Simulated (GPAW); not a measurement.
Computed results, one entry a study.

```
Bands by layer and vacuum level of monolayer PtTeSe
1.0
     3.90767    0.00000    0.00000
    -1.95383    3.38414    0.00000
     0.00000    0.00000   17.65901
Te Pt Se
1 1 1
Direct
  0.00000 0.00000 0.57179
  0.33333 0.66667 0.49698
  0.66667 0.33333 0.42780
# method: DFT, LDA, PAW datasets of GPAW, plane waves, scalar-relativistic (and 1 further level or step)
# program: GPAW 26.7.0
# settings of one run: cutoff 420 eV, 12×12×1 k-mesh, Fermi-Dirac occupations, smearing width 0.05 eV, gpaw pw, dipole on, DOS method Gaussian, spectral half width 0.08 eV, supercell matrix ([1, 0, 0], [0, 1, 0], [0, 0, 1]), weights of the smooth orbitals' Fourier coefficients, renormalised
# cost: 5 runs, 3.1 min in all on 4 MPI ranks of AMD EPYC 9R45, shared host (the runs of this entry)
# notes: Spin–orbit coupling is left out, which matters for the heavy atoms here. The affinity uses the Kohn–Sham gap, which is too small, so the true affinity is lower and the true ionisation potential usually higher.
# ionisation potential: 5.08 eV (upper face; lower face 5.83 eV)
# electron affinity (Kohn–Sham): 4.18 eV (slab's lowest empty level against the upper vacuum)
```

[Logs are printed without paths, hosts, clocks, repeated set-up lines and the standing remarks that a program may print on its own settings, such as how far it seeks lower states.]

[Hosts, paths, dates, database ids (printed as entryN), source tags and the programs' standing remarks are cut or masked in the printed files.]

[Maps of the electrostatic potential energy from the unnamed code leave out the sawtooth potential of an applied field or a dipole correction, so their vacuum need not be flat; work functions include it.]
